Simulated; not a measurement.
**YbPb (P4/mmm): phonon inputs changed**

Which inputs matter for the phonons of YbPb (P4/mmm), and which break the run?

Method: DFT PBEsol, scalar-relativistic, plane waves, PAW.

### Step 1. The structure

Symmetry: P4/mmm, No. 123, tetragonal system. Conventional cell: a = 3.510 Å, b = 3.510 Å, c = 4.412 Å, α = 90.00°, β = 90.00°, γ = 90.00°. Yb has 8 Pb at 3.32 Å and 4 Yb at 3.51 Å nearest. Nearest to Pb lie 8 Yb at 3.32 Å and 4 Pb at 3.51 Å. Farther neighbours are not listed.

### Step 2. Modes at Γ

The cell comes from relaxations at this level that are not shown. The zone centre comes first: it holds the modes that light can see, as far as symmetry allows. No field response is asked, since the mesh shows no gap.

File input.yaml:

```yaml
crystal:
  lattice:
    - [3.5100672859, 0.0, 0.0]
    - [0.0, 3.5100672859, 0.0]
    - [0.0, 0.0, 4.4117092552]
  atoms:
    - { symbol: Yb, position: [0.5, 0.5, 0.5] }
    - { symbol: Pb, position: [0.0, 0.0, 0.0] }
kpoints:
  mp_grid: { grid: [12, 12, 12] }
hamiltonian:
  xc: pbesol
scf:
  occupations: { method: methfessel_paxton, width: 0.2 }
output:
  eigenvalues: true
phonons:
  method: dfpt
```

Launch:

```console
$ dft run input.yaml --threads 8 --pin off --max-ram 14336MiB --backend cpu --events-out ev --progress --plain --runs-dir out
```

Numbers of over 12 decimals in the logs are rounded to 6 here.

The program printed:

```text
zone centre: on kpoints.mp_grid the ground state, and the responses unless they are solved on pairs of k-points, stand on 343 of the mesh's 1728 k-points, reduced under 8 symmetry operations, with k and −k counted as one. Each operation leaves every solved displacement unchanged or reverses it
Engine: dft, x86_64-unknown-linux-gnu
Pseudopotentials: kind: paw
Pseudopotential: Yb, paw, valence charge 24, recommended cutoff 420 eV (normal), Yb.paw
Pseudopotential: Pb, paw, valence charge 14, recommended cutoff 420 eV (normal), Pb.paw
Functional definition: PBEsol
  exchange = pbesol_x
  correlation = pbesol_c
Crystal: 2 atoms, lattice volume = 54.355 Å³
Basis set: ecut = 420 eV, 1035 PW (Γ), exchange–correlation on 48×48×60 points (8 copies of the dense FFT grid, shifted against one another)
Bands: 23, of which v1, the nominal top of the filled ones, is band 19 counted from 1 (18 counted from 0)
Symmetry: 16 space group operations
k-points: 343 of 1728 (irreducible under 8 space group operations)
Non-local potential: Yb, projectors of the file, l = 0: 3, l = 1: 2, l = 2: 2, l = 3: 3
Non-local potential: Pb, projectors of the file, l = 0: 2, l = 1: 2, l = 2: 2, l = 3: 2
PAW form: soft (Blöchl's): semilocal exchange-correlation on the pseudo side does not see the compensation charge
PAW frozen core: Yb, regenerated for the run's functional, and the local potential with it (the file was generated under x = pbe(κ = 0.804, μ = 0.219515), c = pbe(β = 0.066725))
PAW frozen core: Pb, regenerated for the run's functional, and the local potential with it (the file was generated under x = pbe(κ = 0.804, μ = 0.219515), c = pbe(β = 0.066725))
PAW one-centre angular grid: Yb, 590 points (default); XC on 64 Gauss nodes
PAW one-centre angular grid: Pb, 590 points (default); XC on 64 Gauss nodes
Initial density: superposition of atomic densities (chi_scale 0.1, normalization cell)
Initial wavefunctions: pseudopotential atomic-orbital guess
Functional: x = pbesol(κ = 0.804, μ = 0.123457), c = pbesol(β = 0.046)
SCF iter   1: F=—  HF=-25432.520077 eV  |F-HF|=—  |Δ(HF+E_count)|=         —  Δρ=2.83e-2  dr2=3.95e-1  ethr=3.10e-3  ⟨swp⟩=5.2  Hψ=33481  notcnv=0
preconditioner: auto → Kerker (q_TF=auto, 2.570 Å⁻¹)  [metal: Δε(μ)=0.016 eV  Ē_g=11.880 eV  σ=0.200 eV  W_gap=0.07  n_scr=18 (ndim 8)  ℏωp=30.2 eV  f_vac=0.000  D(μ)=5.40/eV (n_scr^D=64)]
SCF iter   2: F=—  HF=-25432.475067 eV  |F-HF|=—  |Δ(HF+E_count)|=   4.50e-2  S|Δr|=    0.00e0  Δρ=1.42e-2  dr2=9.39e-2  ethr=1.04e-3  ⟨swp⟩=2.3  Hψ=15288  notcnv=0
SCF iter   3: F=—  HF=-25432.480418 eV  |F-HF|=—  |Δ(HF+E_count)|=   5.35e-3  S|Δr|=    0.00e0  Δρ=7.12e-3  dr2=1.30e-2  ethr=2.47e-4  ⟨swp⟩=2.6  Hψ=12680  notcnv=0
SCF iter   4: F=—  HF=-25432.493517 eV  |F-HF|=—  |Δ(HF+E_count)|=   1.31e-2  S|Δr|=    0.00e0  Δρ=1.10e-2  dr2=2.72e-2  ethr=3.42e-5  ⟨swp⟩=2.0  Hψ=14414  notcnv=0  recentre
SCF iter   5: F=—  HF=-25432.475696 eV  |F-HF|=—  |Δ(HF+E_count)|=   1.78e-2  S|Δr|=    0.00e0  Δρ=3.24e-3  dr2=4.24e-3  ethr=3.42e-5  ⟨swp⟩=2.0  Hψ=13328  notcnv=0
SCF iter   6: F=—  HF=-25432.474754 eV  |F-HF|=—  |Δ(HF+E_count)|=   9.42e-4  S|Δr|=    0.00e0  Δρ=1.12e-3  dr2=6.52e-4  ethr=1.12e-5  ⟨swp⟩=1.0  Hψ=9946  notcnv=0  defer=1
SCF iter   7: F=—  HF=-25432.474766 eV  |F-HF|=—  |Δ(HF+E_count)|=   1.21e-5  S|Δr|=    0.00e0  Δρ=1.02e-3  dr2=5.89e-4  ethr=1.72e-6  ⟨swp⟩=2.0  Hψ=13599  notcnv=0  defer=1
SCF iter   8: F=—  HF=-25432.474764 eV  |F-HF|=—  |Δ(HF+E_count)|=   1.89e-6  S|Δr|=    0.00e0  Δρ=7.96e-4  dr2=3.22e-4  ethr=1.55e-6  ⟨swp⟩=1.0  Hψ=7912  notcnv=0  defer=1
SCF iter   9: F=—  HF=-25432.474716 eV  |F-HF|=—  |Δ(HF+E_count)|=   4.80e-5  S|Δr|=    0.00e0  Δρ=3.20e-4  dr2=5.37e-5  ethr=8.46e-7  ⟨swp⟩=1.9  Hψ=9739  notcnv=0  defer=1
SCF iter  10: F=—  HF=-25432.474707 eV  |F-HF|=—  |Δ(HF+E_count)|=   8.92e-6  S|Δr|=    0.00e0  Δρ=1.16e-4  dr2=5.69e-6  ethr=1.41e-7  ⟨swp⟩=1.8  Hψ=11603  notcnv=0  defer=1
SCF iter  11: F=—  HF=-25432.474708 eV  |F-HF|=—  |Δ(HF+E_count)|=   7.27e-7  S|Δr|=    0.00e0  Δρ=8.66e-5  dr2=1.10e-6  ethr=1.50e-8  ⟨swp⟩=2.2  Hψ=11468  notcnv=0  defer=1
SCF iter  12: F=—  HF=-25432.474707 eV  |F-HF|=—  |Δ(HF+E_count)|=   7.39e-7  S|Δr|=    0.00e0  Δρ=1.37e-5  dr2=4.33e-8  ethr=2.90e-9  ⟨swp⟩=1.4  Hψ=8807  notcnv=0  defer=1
SCF iter  13: F=—  HF=-25432.474707 eV  |F-HF|=—  |Δ(HF+E_count)|=   5.15e-9  S|Δr|=    0.00e0  Δρ=6.59e-6  dr2=8.15e-9  ethr=1.14e-10  ⟨swp⟩=2.0  Hψ=13550  notcnv=0  defer=1
SCF iter  14: F=—  HF=-25432.474707 eV  |F-HF|=—  |Δ(HF+E_count)|=   2.41e-9  S|Δr|=    0.00e0  Δρ=9.46e-7  dr2=7.02e-10  ethr=2.14e-11  ⟨swp⟩=2.5  Hψ=13816  notcnv=0  defer=1
SCF iter  15: F=—  HF=-25432.474707 eV  |F-HF|=—  |Δ(HF+E_count)|=  2.73e-10  S|Δr|=    0.00e0  Δρ=4.08e-7  dr2=1.87e-10  ethr=1.85e-12  ⟨swp⟩=2.0  Hψ=12104  notcnv=0  defer=1
SCF iter  16: F=—  HF=-25432.474707 eV  |F-HF|=—  |Δ(HF+E_count)|=  3.64e-11  S|Δr|=    0.00e0  Δρ=1.90e-7  dr2=3.78e-11  ethr=1.00e-12  ⟨swp⟩=1.4  Hψ=9447  notcnv=0  defer=1
SCF iter  17: F=-25432.474707 eV  HF=-25432.474707 eV  |F-HF|=2.55e-11  |Δ(HF+E_count)|=  7.28e-12  S|Δr|=    0.00e0  Δρ=6.78e-8  dr2=5.26e-12  ethr=1.00e-12  ⟨swp⟩=7.0  Hψ=45331  notcnv=0
SCF 1 converged in 17 iterations: F = -25432.474707 eV  dr2 = 5.26e-12
  greatest PAW one-centre occupation: 0.996 electrons in one spin orbital (limit 2), on the Yb atom at site 0 (counted from 0), in its partial waves of l = 0
DFPT response loops at Γ: preconditioner auto → Kerker (q_TF=auto, 2.570 Å⁻¹) (partly filled bands, converged f_vac=0.000); β = 1.00, the filter's whole step (`scf.mixing.beta` (0.50) is not read by the response loops under this deck's `scf.mixing.preconditioner`; to damp them name `kerker` or `kerker_dos`, under which they read `scf.mixing.beta`, and type it under 1.00, their step now; both keys bind the ground state too); Broyden in place of MSR1
SCF converged after 17 iterations
Stability not checked: this state was not tested for a lower state beside it, because cold or Methfessel-Paxton smearing, or corrected tetrahedra, fill the levels in a way that the test cannot read (fill_not_monotonic; see scf.lower_state_search)
Free energy (F): -25432.474707 eV
Harris-Foulkes:  -25432.474707 eV  (|F-HF|=2.55e-11)
Internal energy: -25432.588718 eV  (E = F + TS)
E sigma→0 (E₀):  -25432.503210 eV
Entropy (-TS):   0.114011 eV (57.006 meV/atom)
Fermi energy:    13.357935 eV
--- Per-component energies (eV) ---
  E_band       = 66.994593
  E_kinetic    = 649.671874
  E_local      = -6944.577285  (includes V_loc(G=0)·N_el)
  E_nonlocal   = 906.178371
  E_hartree    = 3009.906192
  E_xc         = -382.115674
  E_vxc        = -337.180907  (∫ρ·V_xc dr)
  E_paw        = -17495.879319  (= ΣΔE_a)
  E_vpaw       = -226.909822  (= ΣTr[D̂ρ^β])
  E_aug_tail   = 0.000050  (compensation charges beyond the density's cutoff)
  E_ewald      = -5176.964238
  E_core_change = 1.191311  (= ΣΔE_core)
  E_smearing   = 0.114011  (= −TS)
  E_closure    = 0.000000  (closes the sum)
  Σ components = -25432.474707   (vs F -25432.474707, Δ=0.00e0)
--- Band table (eV; the first three rows and the last of 343) ---
  k-point 0: bands = [... 15 lower, 13.1308, 13.1332, 13.1332, 13.5950, 14.1857, 16.8549, 16.8549, 17.3562]
  k-point 1: bands = [... 15 lower, 13.1314, 13.1364, 13.1364, 14.1444, 14.1917, 16.6178, 16.6178, 17.5872]
  k-point 2: bands = [... 15 lower, 13.1326, 13.1460, 13.1460, 14.2084, 14.9314, 16.1900, 16.1900, 18.2608]
  k-point 342: bands = [... 15 lower, 13.1571, 13.1670, 13.1670, 13.1723, 13.1894, 17.0024, 17.4687, 17.4687]
--- Phonons (Γ-DFPT): 4 representative perturbations + reference, on 343 of 1728 k-points (Σ response iterations 12) ---
  k mesh reduced under 8 symmetry operations, with k and −k counted as one. Each operation leaves every solved displacement unchanged or reverses it
  ASR residual: 7.792e-5 → 0.000e0 eV/Å²; symmetrization residual: 3.244e-5 eV/Å²
  ASR residual per site (eV/Å²): 7.79e-5 5.65e-5
  Γ frequencies (cm⁻¹): 0.00 0.00 0.00 78.09 78.09 102.17
  non-analytic LO–TO correction: not included (Born effective charges unavailable; polar crystals: no LO–TO splitting at Γ)
```

It took 22 s on 8 threads of AMD EPYC 9R14 (Zen 4), shared host; peak memory 1.6 GiB.

The column dr2 measures how far the density is from self-consistency, as an energy; F and HF (Harris–Foulkes) agree once it is small.

This step gave:

| Quantity | Value |
| --- | --- |
| volume per atom | 27.18 Å³ |
| gap on the k-mesh | 0 eV |
| sum-rule residual before enforcement | 7.79e-5 eV/Å² |
| point group | 4/mmm |
| highest optical mode at the zone centre (no LO-TO term) | 102.2 cm⁻¹ |
| lowest optical zone-centre mode | 78.09 cm⁻¹ |

Patterns of degenerate modes are one choice out of their space. Modes at Γ, with each element's share of the kinetic energy:

```tsv
mode	frequency (cm⁻¹)	symmetry	Yb %	Pb %
1	0.0	acoustic	46	54
2	0.0	acoustic	46	54
3	0.0	acoustic	46	54
4	78.1	Eu	54	46
5	78.1	Eu	54	46
6	102.2	A2u	54	46
```

Displacements in mode 4 (78.1 cm⁻¹), the largest set to 1:
```
Yb1  0.00  1.00  0.00
Pb2  0.00 -0.84  0.00
```

Displacements in mode 6 (102.2 cm⁻¹), the largest set to 1:
```
Yb1  0.00  0.00  1.00
Pb2  0.00  0.00 -0.84
```

Before it was imposed, the acoustic sum rule was missed by 7.8e-5 eV/Å². Small misses are needed for a sound result but don't prove that mesh and cutoff are converged. The lowest optical mode is real, 78.1 cm⁻¹.

### Step 3. The dispersion

Stability and thermal properties need the whole zone. Linear response on a 4×4×4 q mesh gives force constants as far as a supercell of that size would.

input.yaml, the sections that differ from step 2:

```yaml
phonons:
  method: dfpt
  qmesh: [4, 4, 4]
  temperatures: { t_max: 1000, t_step: 50 }
  qpath:
    path:
      - [[0.0, 0.0, 0.0], [0.0, 0.5, 0.0], [0.5, 0.5, 0.0], [0.0, 0.0, 0.0], [0.0, 0.0, 0.5], [0.0, 0.5, 0.5], [0.5, 0.5, 0.5], [0.0, 0.0, 0.5]]
      - [[0.0, 0.5, 0.0], [0.0, 0.5, 0.5]]
      - [[0.5, 0.5, 0.0], [0.5, 0.5, 0.5]]
    npoints: 10
# crystal, kpoints, hamiltonian, scf, output: as in step 2
```

The program printed:

```text
[...]
Crystal: 2 atoms, lattice volume = 54.355 Å³
Basis set: ecut = 420 eV, 1035 PW (Γ), exchange–correlation on 48×48×60 points (8 copies of the dense FFT grid, shifted against one another)
Bands: 23, of which v1, the nominal top of the filled ones, is band 19 counted from 1 (18 counted from 0)
Symmetry: 16 space group operations
k-points: 196 of 1728
[...]
SCF iter   1: F=—  HF=-25432.520113 eV  |F-HF|=—  |Δ(HF+E_count)|=         —  Δρ=2.83e-2  dr2=3.95e-1  ethr=3.10e-3  ⟨swp⟩=5.2  Hψ=19037  notcnv=0
[...]
SCF iter  17: F=-25432.474707 eV  HF=-25432.474707 eV  |F-HF|=1.09e-11  |Δ(HF+E_count)|=  1.09e-11  S|Δr|=    0.00e0  Δρ=6.55e-8  dr2=4.51e-12  ethr=1.00e-12  ⟨swp⟩=7.0  Hψ=25870  notcnv=0
SCF 1 converged in 17 iterations: F = -25432.474707 eV  dr2 = 4.51e-12
[...]
iter 1 solved again at ethr=9.42e-8 eV; its pass at ethr=3.10e-3 eV (dr2=3.58e-5 eV) is discarded
SCF iter   1: F=—  HF=-25432.474707 eV  |F-HF|=—  |Δ(HF+E_count)|=         —  Δρ=1.17e-6  dr2=2.91e-10  ethr=9.42e-8  ⟨swp⟩=4.5  Hψ=36878  notcnv=0
eigensolver tolerance schedule: the retry pair's looser diagonalisation over-reported the residual by 122947.34 of it (diagonalisation noise at an unbounded share of the residual, at the tolerance the schedule requests for it); recorded, not acted on — ethr = c·dr2/N_el stays at c = 1.0e-1
[...]
SCF iter   2: F=—  HF=-25432.474707 eV  |F-HF|=—  |Δ(HF+E_count)|=   6.44e-9  S|Δr|=    0.00e0  Δρ=2.30e-6  dr2=7.97e-10  ethr=1.00e-12  ⟨swp⟩=4.8  Hψ=16455  notcnv=0
[...]
SCF iter   6: F=-25432.474707 eV  HF=-25432.474707 eV  |F-HF|=3.64e-12  |Δ(HF+E_count)|=  7.28e-12  S|Δr|=    0.00e0  Δρ=7.90e-8  dr2=2.37e-12  ethr=1.00e-12  ⟨swp⟩=3.4  Hψ=13587  notcnv=0
SCF 2 converged in 6 iterations: F = -25432.474707 eV  dr2 = 2.37e-12
phonons: the bands overlap, so this run is a metal and interpolates without the dipole-dipole term. If the crystal is really an insulator or semiconductor, its LO-TO splitting is missing
NSCF: frozen V_eff on 196 k-points
WARN: eigensolver did not converge in 17 slots of this pass, the one above among them; of largest residual over every band (k=7): 1 band(s) unlocked (lowest unlocked band 22, counted from 0; max residual 4.05e-3 eV among the unlocked bands, 4.05e-3 eV over every band); of lowest unlocked band (k=7): band 22
[...]
DFPT response loops at q = (0, 0, 0) (fractional): preconditioner auto → Kerker (q_TF=auto, 2.570 Å⁻¹) (partly filled bands, converged f_vac=0.000); β = 1.00, the filter's whole step (`scf.mixing.beta` (0.50) is not read by the response loops under this deck's `scf.mixing.preconditioner`; to damp them name `kerker` or `kerker_dos`, under which they read `scf.mixing.beta`, and type it under 1.00, their step now; both keys bind the ground state too); Broyden in place of MSR1
[...]
SCF converged after 17 iterations
[...]
Free energy (F): -25432.474707 eV
[...]
Internal energy: -25432.588718 eV  (E = F + TS)
E sigma→0 (E₀):  -25432.503210 eV
Entropy (-TS):   0.114011 eV (57.006 meV/atom)
Fermi energy:    13.357935 eV
[...]
--- Band table (eV; the first three rows and the last of 196) ---
  k-point 0: bands = [... 15 lower, 13.1308, 13.1332, 13.1332, 13.5950, 14.1857, 16.8549, 16.8549, 17.3562]
  k-point 1: bands = [... 15 lower, 13.1314, 13.1364, 13.1364, 14.1444, 14.1917, 16.6178, 16.6178, 17.5872]
  k-point 2: bands = [... 15 lower, 13.1326, 13.1460, 13.1460, 14.2084, 14.9314, 16.1900, 16.1900, 18.2608]
  k-point 195: bands = [... 15 lower, 13.1571, 13.1670, 13.1670, 13.1723, 13.1894, 17.0024, 17.4687, 17.4687]
--- Phonons (Γ-DFPT): 4 representative perturbations + reference (Σ response iterations 12) ---
  ASR residual: 6.779e-5 → 0.000e0 eV/Å²; symmetrization residual: 3.187e-5 eV/Å²
  ASR residual per site (eV/Å²): 6.78e-5 4.59e-5
  Γ frequencies (cm⁻¹): 0.00 0.00 0.00 78.09 78.09 102.17
--- Phonons (arbitrary-q DFPT): 18 irreducible q on the 4×4×4 mesh ---
  q = [0.0000, 0.0000, 0.0000] (star 1, of the zone-centre solve; hermiticity 1.76e-5, symmetrization 9.56e-12): -0.00 -0.00 0.00 78.09 78.09 102.17
  q = [0.0000, 0.0000, 0.2500] (star 2, 4 solved perturbations in 1848 linear systems a pass and spin channel, the states on 588 of 1728 k-point pairs; hermiticity 1.20e-5, symmetrization 4.68e-12): 28.35 28.35 45.74 71.78 71.78 101.22
[...]
q = [0.0000, 0.2500, 0.0000] (star 4, 6 solved perturbations on 588 of 1728 k-point pairs; hermiticity 1.45e-5, symmetrization 1.82e-13): 29.20 36.62 54.32 70.18 84.58 92.16
[...]
sum rule: each row above includes the acoustic sum rule's correction from the zone centre's row sums; it moved no ω² by more than (0.33 cm⁻¹)²
  mesh force constants: q→R imaginary residual 2.83e-18; ASR residual 6.779e-5 → 0.000e0 eV/Å²; symmetrization residual 3.553e-15 eV/Å²
  interpolated dispersion: 93 rows × 6 modes
  density of states and harmonic sums: on the 20×20×16 q-mesh, interpolated from the force constants of a 4×4×4 supercell (no non-analytic term)
  largest difference from the sums on the solved wave vectors: F 1.54e-2 eV, S 1.94e-5 and C_V 4.00e-6 eV/K
  zero-point energy: 0.025442 eV/cell   skipped modes (ω ≤ 0): 3   left out of the sums: 7.81e-5 of the cell's modes: C_V's classical limit lies that fraction below 3 k_B per atom; for a crystal, a wire or a layer, F and S can be off by more, and a phonons.interpolated_qmesh denser along its periods is the remedy for the sampling
```

The job ended after 11 min (8 threads; peak memory 5.4 GiB; 79 min of CPU time).

Numbers from this step:

* sum-rule residual before enforcement: 6.78e-5 eV/Å²
* lowest frequency on the path: 0 cm⁻¹
* highest frequency on the path or at a solved wavevector: 109.5 cm⁻¹
* mean frequency: 68.4 cm⁻¹
* Debye temperature (second moment): 133 K
* logarithmic mean frequency: 64.6 cm⁻¹
* lowest mode on the q mesh (acoustic modes at Γ apart): 28.35 cm⁻¹
* zero-point energy per atom: 12.72 meV
* heat capacity at 300 K: 24.70 J/(mol atoms K)
* vibrational entropy at 300 K: 54.29 J/(mol atoms K)

Frequencies (cm⁻¹) solved at each irreducible wavevector; negative means imaginary. Frequencies by wavevector, by row:

```tsv
q in reciprocal lattice units	star	mode 1	mode 2	mode 3	mode 4	mode 5	mode 6
0 0 0	1	0	0	0	78.1	78.1	102.2
0 0 0.25	2	28.4	28.4	45.7	71.8	71.8	101.2
0 0 -0.5	1	51.9	51.9	55.4	55.4	76.6	83.4
0 0.25 0	4	29.2	36.6	54.3	70.2	84.6	92.2
0 0.25 0.25	8	34	35.2	65.3	70.7	74.3	102.3
0 0.25 -0.5	4	39	48.1	53.5	57.4	95.2	97.3
0 -0.5 0	2	50.3	54.3	62	73.8	76.1	89.2
0 -0.5 0.25	4	43.4	46.9	54.6	67.1	96.3	101.8
0 -0.5 -0.5	2	28.8	42.3	55.5	60.5	105.5	109.5
0.25 0.25 0	4	45.1	45.9	67.2	73.2	85.2	91.2
0.25 0.25 0.25	8	44	52	60.2	83.5	84.8	95.8
0.25 0.25 -0.5	4	38.1	54.3	66.1	70.2	95	97.6
0.25 -0.5 0	4	53.6	58.8	62	74.1	89	96.2
0.25 -0.5 0.25	8	47.2	59.9	67.6	74.6	93.2	98.9
0.25 -0.5 -0.5	4	44.4	66.4	66.6	67.2	96.5	101.6
-0.5 -0.5 0	1	55.4	55.4	63.5	75	102.7	102.7
-0.5 -0.5 0.25	2	61.9	61.9	66.7	81.7	94.7	94.7
-0.5 -0.5 -0.5	1	69.5	75	75	79.7	79.7	86.8
```

Symmetry leaves 18 wavevectors to solve. The lowest mode among them, the acoustic zeros apart, lies at q = (0, 0, 0.25) and is real, 28.4 cm⁻¹.

### Step 4. Test: Fermi-Dirac smearing 1 eV

The change under test: Fermi-Dirac smearing 1 eV. Smearing changes how the states near the Fermi level or the gap screen a displacement. Against the base run the input also has a 2×2×2 q mesh and a cap on SCF iterations.

Edit input.yaml of step 3 so:

```diff
@@ -13,3 +13,4 @@
 scf:
-  occupations: { method: methfessel_paxton, width: 0.2 }
+  occupations: { method: fermi_dirac, width: 1.0 }
+  max_iter: 70
 output:
@@ -18,3 +19,3 @@
   method: dfpt
-  qmesh: [4, 4, 4]
+  qmesh: [2, 2, 2]
   temperatures: { t_max: 1000, t_step: 50 }
```

The program printed:

```text
band count auto-derived: 34 (N_el = 38.0; filled up to band 19; 23 by the electrons, moments and atoms)
[...]
Crystal: 2 atoms, lattice volume = 54.355 Å³
Basis set: ecut = 420 eV, 1035 PW (Γ), exchange–correlation on 48×48×60 points (8 copies of the dense FFT grid, shifted against one another)
Bands: 34, of which v1, the nominal top of the filled ones, is band 19 counted from 1 (18 counted from 0)
Symmetry: 16 space group operations
k-points: 196 of 1728
[...]
SCF iter   1: F=—  HF=-25438.260548 eV  |F-HF|=—  |Δ(HF+E_count)|=         —  Δρ=2.42e-1  dr2=2.68e1  ethr=1.77e-3  ⟨swp⟩=7.8  Hψ=30980  notcnv=0
[...]
SCF iter  13: F=-25436.313447 eV  HF=-25436.313447 eV  |F-HF|=3.64e-12  |Δ(HF+E_count)|=  3.64e-12  Δρ=7.26e-8  dr2=2.69e-12  ethr=1.00e-12  ⟨swp⟩=7.7  Hψ=34594  notcnv=0
SCF 1 converged in 13 iterations: F = -25436.313447 eV  dr2 = 2.69e-12
[...]
SCF iter   7: F=-25436.313447 eV  HF=-25436.313447 eV  |F-HF|=3.64e-12  |Δ(HF+E_count)|=  3.64e-12  Δρ=3.34e-8  dr2=3.74e-13  ethr=1.00e-12  ⟨swp⟩=3.8  Hψ=21591  notcnv=0
SCF 2 converged in 7 iterations: F = -25436.313447 eV  dr2 = 3.74e-13
[...]
SCF converged after 13 iterations
Free energy (F): -25436.313447 eV
[...]
Internal energy: -25429.207561 eV  (E = F + TS)
E sigma→0 (E₀):  -25432.760504 eV
Entropy (-TS):   -7.105886 eV (-3552.943 meV/atom)
Fermi energy:    13.483767 eV
[...]
--- Band table (eV; the first three rows and the last of 196) ---
  k-point 0: bands = [... 15 lower, 10.5598, 10.5657, 12.7733, 13.1072, 13.9504, 16.8250, 16.8250, 17.1493, ... 11 higher]
  k-point 1: bands = [... 15 lower, 10.5613, 10.5659, 11.8744, 13.9254, 13.9555, 16.5239, 16.5239, 17.3953, ... 11 higher]
  k-point 2: bands = [... 15 lower, 10.5653, 10.5662, 10.9107, 13.9694, 14.7137, 16.0547, 16.0547, 18.1049, ... 11 higher]
  k-point 195: bands = [... 15 lower, 10.5884, 10.6243, 10.6516, 10.6516, 10.9795, 16.9192, 17.2163, 17.3216, ... 11 higher]
[...]
ASR residual: 1.406e-3 → 0.000e0 eV/Å²; symmetrization residual: 1.003e-5 eV/Å²
  ASR residual per site (eV/Å²): 1.41e-3 4.57e-4
  Γ frequencies (cm⁻¹): 0.00 0.00 0.00 76.79 76.79 105.13
--- Phonons (arbitrary-q DFPT): 6 irreducible q on the 2×2×2 mesh ---
[...]
interpolated dispersion: 93 rows × 6 modes
[...]
```

Run time: 2.5 min. Hardware: 8 threads; peak memory 1.9 GiB.

The run finished. A setting was moved off its sound value on purpose, so it serves as a test and not as the result.

The fault put into the input: a smearing of electronvolts.

(Continued in part 2 of 2.)

[Logs are printed without paths, hosts, clocks, repeated set-up lines and the standing remarks that a program may print on its own settings, such as how far it seeks lower states.]

[Hosts, paths, dates, database ids (printed as entryN), source tags and the programs' standing remarks are cut or masked in the printed files.]
